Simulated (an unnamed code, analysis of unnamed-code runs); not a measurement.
# V_N in GaN (F-43m), charge 0, part 2 of 2

How does the lattice of GaN (F-43m) respond to V_N at charge 0, and which states lie at the filling edge? The model is a cell of 54 host atoms with 1 N taken out.

unnamed code; plane-wave PAW DFT, PBE; relaxation and single points of a defect supercell.

So far: The structure; Relaxing the atoms, PBE.

### Step 3. Single point on the relaxed structure

Level of this step: plane-wave PAW DFT, PBE; single point of a neutral defect supercell on the structure relaxed with PBE; PAW set soft_1 (unnamed code).

The relaxed structure is kept and the sampling changed to a 2×2×2 shifted mesh. This run also reports how far each state near the gap is spread, and the spin density at the nuclei.

The sampling is now a 2×2×2 shifted mesh.

The input, q0_M1.point/input.yaml:

```yaml
crystal:
  checkpoint: "../q0_M1.relax_smeared.run"
  host: checkpoint
basis:
  ecutwfc: 420
  xc_grid: 2
hamiltonian:
  xc: pbe
  pseudopotentials: { kind: paw, paw: { folder: soft_1 } }
kpoints:
  mp_grid: { grid: [2, 2, 2], shift: [0.5, 0.5, 0.5] }
magnetization:
  spin_polarized: true
  initial_magnetization: 1
  spin_locking: { lock_magnetization: hard }
scf:
  occupations: { method: fermi_dirac, width: 0.01 }
  max_iter: 60
output:
  forces: true
  eigenvalues: true
  charged_corrections:
    epsilon: 6.0
    static_epsilon: 10.56
    defect_position: [0.416667, 0.416667, 0.416667]
  eigenstates: { localisation: true }
  populations: true
  efg: {}
  band_densities: [{ bands: [v1, v1] }, { bands: [c1, c1] }]
  write_density: true
  write_potential: true
  volumetric_format: npy
checkpoint:
  read: "../q0_M1.relax_smeared.run"
  write: "../q0_M1.point.run"
  compress: false
  write_wavefunctions: false
  write_every: 100000
```

Run with:

```bash
$ dft run input.yaml --threads 4 --pin off --max-ram 11304MiB --backend cpu --events-out ev --progress --plain --runs-dir out
```

Numbers of over 12 decimals in the logs are rounded to 6 here.

The log of the run:

```text
[...]
Warning: at least one further symmetry operation maps every atom of the structure, as the run holds it, onto an atom to within 3.23e-5 (fractional), and is not used: no operation is sought that the atoms, as the run holds them, miss by more than 2.00e-5, [...]
crystal.checkpoint: the structure is that of <dir>, a `relax` run, at its step 5: its result, under pbe at a charge of 0 e; 53 atoms read, 0 with a starting moment; crystal.structure_sha256 for this input is
[...]
Crystal: 53 atoms, lattice volume = 635.339 Å³
Basis set: ecut = 420 eV, 12387 PW (Γ), exchange–correlation on 144×144×144 points (8 copies of the dense FFT grid, shifted against one another)
Bands: 294, of which v1, the nominal top of the filled ones, is band 241 counted from 1 (240 counted from 0)
Symmetry: 1 space group operations
[...]
k-points: 4 of 8 (time reversal used)
[...]
Stability of the state it starts from, as read at its close in the collinear treatment: not read negative (Ritz values of 1 − χ₀K, real part plus size of imaginary part, from 1.0 to 1.4, by its mixing steps under no symmetry); [...]
Starting moments: Σ|m| = 1 μB on 53 of 53 sites; this step starts from the density that it was given
[...]
iter 1 solved again at ethr=2.29e-4 eV; its pass at ethr=3.10e-3 eV (dr2=1.10e0 eV) is discarded
[...]
SCF iter  10: F=-112146.034136 eV  HF=-112146.034136 eV  |F-HF|=4.01e-8  |Δ(HF+E_count)|=   3.59e-8  Δρ=1.28e-6 (↑1.26e-6 ↓1.28e-6)  dr2=4.10e-8  dr2_m=1.00e-10  M=1.000 μB ∫|m|=1.059 μB  ethr=1.83e-11  ⟨swp⟩=6.6  Hψ=12154  notcnv=0
SCF 1 converged in 10 iterations: F = -112146.034136 eV  dr2 = 4.10e-8
[...]
SCF converged after 10 iterations
[...]
Magnetization: 1.0000 μB (241.0000 up, 240.0000 down)
Absolute magnetization: 1.0215 μB (∫|ρ↑−ρ↓|, with the PAW one-centre terms)
[...]
Per-site moments (μB) at R_I (Å): [(0.00114976, 0.811963), (0.00898881, 0.809548), (0.00541929, 0.809556), [... 50 left out ...]
Free energy (F): -112146.034136 eV
[...]
Internal energy: -112146.034136 eV  (E = F + TS)
E sigma→0 (E₀):  -112146.034136 eV
Fermi energy:    11.502781 (↑ 11.798962, ↓ 10.482932) eV
[...]
--- Forces (eV/Å), atoms counted from 1 ---
  atom   1  Ga     0.02691882     0.02690473     0.02682189
  atom   2  N      0.01516231     0.01536990     0.01550534
  [... 7 atoms left out ...]
  atom  10  N      0.02528621    -0.14726777    -0.14780218
  [... 11 atoms left out ...]
  atom  22  N     -0.14772241     0.02598002    -0.14817099
  [... 3 atoms left out ...]
  atom  26  N     -0.14797053    -0.14813436     0.02577799
  atom  27  Ga     0.44854196     0.44908267     0.44903623
  atom  28  Ga    -0.54057252    -0.54104205     0.43494388
  [... 2 atoms left out ...]
  atom  31  N     -0.04349560    -0.22659899     0.23903139
  atom  32  Ga    -0.54082379     0.43508978    -0.54057200
  [... 6 atoms left out ...]
  atom  39  N     -0.22656118     0.23789495    -0.04378788
  [... 3 atoms left out ...]
  atom  43  N     -0.22639617    -0.04331782     0.23776900
  atom  44  Ga     0.43528452    -0.54069936    -0.54005898
  [... 9 atoms left out ...]
  max |Σ_I F_I| component: 1.54e-5 eV/Å
--- PAW observables at the nuclei: V_zz in 10²¹ V/m², potentials from the cell's mean, atoms counted from 1 ---
  [... 18 lines on atoms farther from the defect left out ...]
  atom  10  N  V_zz =    +0.861070   η = 0.2606   by run symmetry: allowed
            electrostatic potential = -517.316615 V   contact ρ = 1416.583553 e/Å³   contact ρ_s (e/Å³): all electrons +0.388572, valence +0.393024
  [... 22 lines on atoms farther from the defect left out ...]
  atom  22  N  V_zz =    +0.861467   η = 0.2608   by run symmetry: allowed
[...]
atom  26  N  V_zz =    +0.861248   η = 0.2615   by run symmetry: allowed
[...]
atom  27  Ga V_zz =   +11.418754   η = 0.0003   by run symmetry: allowed
[...]
atom  28  Ga V_zz =    +9.903475   η = 0.0430   by run symmetry: allowed
[...]
atom  31  N  V_zz =    +0.734144   η = 0.2613   by run symmetry: allowed
[...]
atom  32  Ga V_zz =    +9.901969   η = 0.0432   by run symmetry: allowed
[...]
atom  39  N  V_zz =    +0.734205   η = 0.2606   by run symmetry: allowed
[...]
atom  43  N  V_zz =    +0.734128   η = 0.2616   by run symmetry: allowed
[...]
atom  44  Ga V_zz =    +9.898644   η = 0.0431   by run symmetry: allowed
[...]
--- Band table (eV; the first three rows and the last of 8) ---
[...]
[... further k-points left out ...]
--- Löwdin populations: 53 sites ---
  site symbol       q [e]    m [muB]
     0     Ga     12.2255     0.0059
     1      N      5.7500     0.0102
  [... 7 atoms left out ...]
     9      N      5.7411     0.0154
  [... 11 atoms left out ...]
    21      N      5.7411     0.0154
  [... 3 atoms left out ...]
    25      N      5.7411     0.0154
    26     Ga     12.3845     0.0357
    27     Ga     12.4185     0.1198
  [... 2 atoms left out ...]
    30      N      5.7416     0.0206
    31     Ga     12.4186     0.1198
  [... 6 atoms left out ...]
    38      N      5.7416     0.0206
  [... 3 atoms left out ...]
    42      N      5.7416     0.0206
    43     Ga     12.4186     0.1198
  [... 9 atoms left out ...]
  spilling = 0.001432 (of n_electrons = 481.000000)
--- Band densities, each state counted as filled ---
  window                                       electrons  max residual (eV)  cut levels
  bands: [v1, v1]                    1.000000 + 1.000000             4.0e-4           0
  bands: [c1, c1]                    1.000000 + 1.000000             3.3e-4           0
```

The job ended after 2.6 min (4 threads of Arm Neoverse V1, shared host; peak memory 3.9 GiB; 10 min of CPU time).

Under PBE at a 2×2×2 shifted mesh the largest force component on this structure is 0.54 eV/Å, so it isn't at rest in these settings.

From eigenstates.tsv, first k-point; energies on the run's zero. The participation number counts the atoms that a state is spread over, of 53; bands count from 0.

```tsv
spin	band	energy (eV)	occupation	participation	largest share on	share
down	234	8.349	1.00	31.2	N12	0.05
down	235	8.517	1.00	31.8	N2	0.05
down	236	8.518	1.00	31.8	N2	0.05
down	237	8.908	1.00	31.0	N18	0.05
down	238	8.908	1.00	31.0	N49	0.05
down	239	9.051	1.00	15.7	Ga28	0.11
down	240	11.459	0.00	47.8	Ga27	0.06
down	241	12.214	0.00	15.3	Ga27	0.20
down	242	12.619	0.00	11.5	Ga32	0.19
down	243	12.619	0.00	11.5	Ga28	0.22
down	244	13.199	0.00	48.4	Ga52	0.04
up	235	8.500	1.00	31.8	N2	0.05
up	236	8.500	1.00	31.8	N2	0.05
up	237	8.891	1.00	30.8	N18	0.05
up	238	8.891	1.00	30.8	N49	0.05
up	239	8.914	1.00	17.3	Ga28	0.11
up	240	11.412	1.00	46.3	Ga27	0.06
up	241	12.130	0.00	15.5	Ga27	0.20
up	242	12.431	0.00	10.7	Ga32	0.20
up	243	12.431	0.00	10.7	Ga28	0.23
up	244	13.163	0.00	48.7	Ga52	0.03
up	245	13.213	0.00	49.8	Ga21	0.03
```

Valence electrons by atom (Löwdin), nearest atoms first, with the excess over far atoms of the same element, which can also hold differences between inequivalent host sites (the log counts sites from 0):

```tsv
atom	distance from the centre (Å)	electrons	excess
Ga27	2.01	12.385	0.153
Ga44	2.02	12.419	0.187
Ga32	2.02	12.419	0.187
Ga28	2.02	12.419	0.187
N26	3.21	5.741	-0.010
N22	3.21	5.741	-0.010
N10	3.21	5.741	-0.010
N43	3.21	5.742	-0.009
```

The atoms' spheres hold 0.41 of the 1 μB, none over 0.03 μB.

Isotropic hyperfine couplings from the contact spin densities (Fermi contact term with core polarisation, no dipolar part), the largest:

```tsv
atom	isotope	distance from the centre (Å)	contact spin density (e/Å³)	A (MHz)
Ga44	69Ga	2.02	4.36	694.6
Ga28	69Ga	2.02	4.36	694.3
Ga32	69Ga	2.02	4.36	694.3
Ga3	69Ga	4.96	1.33	211.6
Ga19	69Ga	4.96	1.33	211.6
Ga7	69Ga	4.96	1.33	211.6
Ga27	69Ga	2.01	0.962	153.3
Ga25	69Ga	4.96	0.706	112.5
Ga9	69Ga	4.96	0.706	112.5
Ga21	69Ga	4.96	0.706	112.5
```

Spin density in the ac plane at fractional y = 0.417, through the centre, with atoms of N within 0.45 Å of it.

Ten even steps from '_' (-0.10 × 1e-2 e/Å³) to '@' (3.02 × 1e-2 e/Å³), each cell a mean:
```
..____________________________________________..::::::
....________________..________________________..::::::
..____________________________________________....::::
____________________....________________________......
____::::__________..----::____________::::..__________
____**@@::________::####==..__________::----__________
__..++##--________..++%%--..__________..::::..________
____....____..::::..__..::________________..__________
____________--++++==::________________________________
__________..==##%%%%**::..____________________________
__________..--++%%%%##==::..__________________________
__________..::--==++++--::....________________________
__..::..____....::::::..........____..::--::__________
__--++--..____....______..::----..__..**##==..________
__::++==..____....______..--++**==..__==@@==..________
____..::..____......____..--**@@##==..__::::..____..__
______________............--++%%%%++::________________
__________________........::--++**++::..______________
__________________________..::::--::..________________
______________________________....______..____________
__......__________..--::..__________..++##--__________
__::--::__________..++++--..________..++@@++..________
__..::::____________::--::..__________::::____________
______..______________....______________________......
```
Columns run along a (9.6 Å), rows up along c (9.6 Å). Atoms in or near the plane, at fractional coordinates: N at (0.08, 0.08), N at (0.08, 0.42), N at (0.08, 0.75), N at (0.42, 0.08), N at (0.42, 0.75), N at (0.75, 0.08), N at (0.75, 0.42), N at (0.75, 0.75).

Valence density in the ac plane at fractional y = 0.417, through the centre, with atoms of N within 0.45 Å of it. It is the smooth field of the valence electrons, not physical close to the nuclei.

Ten even steps from '0' (0.1 e/Å³) to '9' (3.4 e/Å³), each cell a mean:
```
210110123210100023210100013
110000001110000001210000001
110000000110000000110000000
221000001221000001221000000
366300001376200001376200001
389720001389720001389720000
258841111258841001258841101
113431122113431122113431122
210110123210110013210110123
110000001100000001110000001
110000000000000000110000000
221000000000000001221000000
376300000000000001376200001
389720000000000001389720000
158841000000000001258841001
113431122100000012123431122
210110123200000013211110023
210000011110000001210000001
110000000110000000110000000
221000001221000001221000000
376300001376200001376200001
389720001389720001389720001
258841001158841001258841001
113431122113431122113421122
```
Columns run along a (9.6 Å), rows up along c (9.6 Å). Atoms in or near the plane, at fractional coordinates: N at (0.08, 0.08), N at (0.08, 0.42), N at (0.08, 0.75), N at (0.42, 0.08), N at (0.42, 0.75), N at (0.75, 0.08), N at (0.75, 0.42), N at (0.75, 0.75).

Electrostatic potential energy in the ac plane at fractional y = 0.417, through the centre, with atoms of N within 0.45 Å of it. With pseudopotentials it is smooth inside the atoms' cores, unlike the true potential.

Values in eV, 13 rows by 16 columns, each cell a mean:
```
  2   7  11   8   3   4   4  11  11   3   5   2  10  12   6   4
  4   8  12  12  10   4   6  12  13  11   6   4  10  13  12   8
-12 -20   5  11  11  -1 -23  -3  12  12   7 -21 -13  10  12  11
 -3 -30 -16   5   3   2 -23 -26   4   3   4 -13 -32  -3   4   4
  3   6   7   7   3   4   5   7   9   2   6   3   6   9   3   5
  2   8  13  12   7   3   6  12  13   9   3   3  10  13  11   4
 -5  -6  11  13  13  12  12  13  13  13   8 -10   1  12  12  11
-10 -36 -12   8   7  11  13  13  11   7   6 -24 -34   1   7   7
  3  -2  -1   4   3   3   9  13  10   1   4   2  -5   4   2   4
  2   7  12  10   3   2   4  12  12   6   3   2   9  12   8   3
  2   5  12  13  11   5   1  11  13  13   8   0   8  13  13  10
-15 -33  -3  10   9  -2 -33 -16  10  10   7 -27 -26   6  10  10
  1 -16 -11   4   2   3  -9 -17   4   1   3  -3 -19  -1   2   3
```
Columns run along a (9.6 Å; values clipped at the 3rd and 97th percentile), rows up along c (9.6 Å). Atoms in or near the plane, at fractional coordinates: N at (0.08, 0.08), N at (0.08, 0.42), N at (0.08, 0.75), N at (0.42, 0.08), N at (0.42, 0.75), N at (0.75, 0.08), N at (0.75, 0.42), N at (0.75, 0.75).

From the caveats of place-levels on the PBE run of this state at a 2×2×2 shifted mesh, each cut to its opening words:

- charge 0 (1 μB): a band-filling correction moves a carrier to the host's band edge, which changes its energy by -0.677 eV
- charge 0 (1 μB): its moments are held at its close (magnetization.spin_locking), by a field of 0.044 eV a Bohr magneton, and its energy and levels are of the state that this [...]

### Step 4. Summary of results

| Quantity | Value |
| --- | --- |
| charge | 0 |
| total moment | 1.00 μB, locked in the input |
| energy gained in the first finished relaxation of this state as set up | 1.31 eV, from the randomly displaced start |
| largest displacement from the ideal sites | 0.05 Å |
| atoms nearest to the centre | Ga 2.01, Ga 2.02, Ga 2.02, Ga 2.02, N 3.21, N 3.21, N 3.21, N 3.21, N 3.21, N 3.21, N 3.21, N 3.21, N 3.21, N 3.21 Å |
| states at the filling edge | highest filled above lowest empty |

**Reading.** At charge 0 the cell relaxes by 1.31 eV from its start (a figure that depends in part on that start) in its first finished relaxation; after the last one (PBE) atoms stand up to 0.05 Å from the ideal sites. place-levels (PBE) holds charge 0 at 1 μB, and puts (+1/0) at 1.54 eV (with band filling) above the valence top, with a gap of 1.54 eV. The energy fell by 1.314 eV from the randomly displaced start; against the sites as typed, Ga28 ends farthest off, by 0.05 Å, once the mean shift is taken out. Under PBE at a 2×2×2 shifted mesh, the highest filled level lies above the lowest empty one, over k-points or spin channels, under a smearing of 0.01 eV. Under PBE at a 2×2×2 shifted mesh, the place-levels run that reads this state adds a band-filling term of -0.68 eV, which it does where it finds carriers beyond a band edge of the host. Under PBE the spin or a carrier reads as spread out; as far as it is, those hyperfine couplings shrink as the cell grows and aren't those of a centre alone. What this leaves open: PBE makes the gap too small and tends to spread out bound carriers; force components of up to 0.54 eV/Å remain in a run at the final settings.

[Logs are printed without paths, hosts, clocks, repeated set-up lines and the standing remarks that a program may print on its own settings, such as how far it seeks lower states.]

[Hosts, paths, dates, database ids (printed as entryN), source tags and the programs' standing remarks are cut or masked in the printed files.]

[A defect's name tells the site on which it was built; relaxed atoms can leave that site.]

[For some hosts the program warned that the k-mesh of the response run may be too coarse for force constants and the static dielectric constant; such warnings are not shown here.]
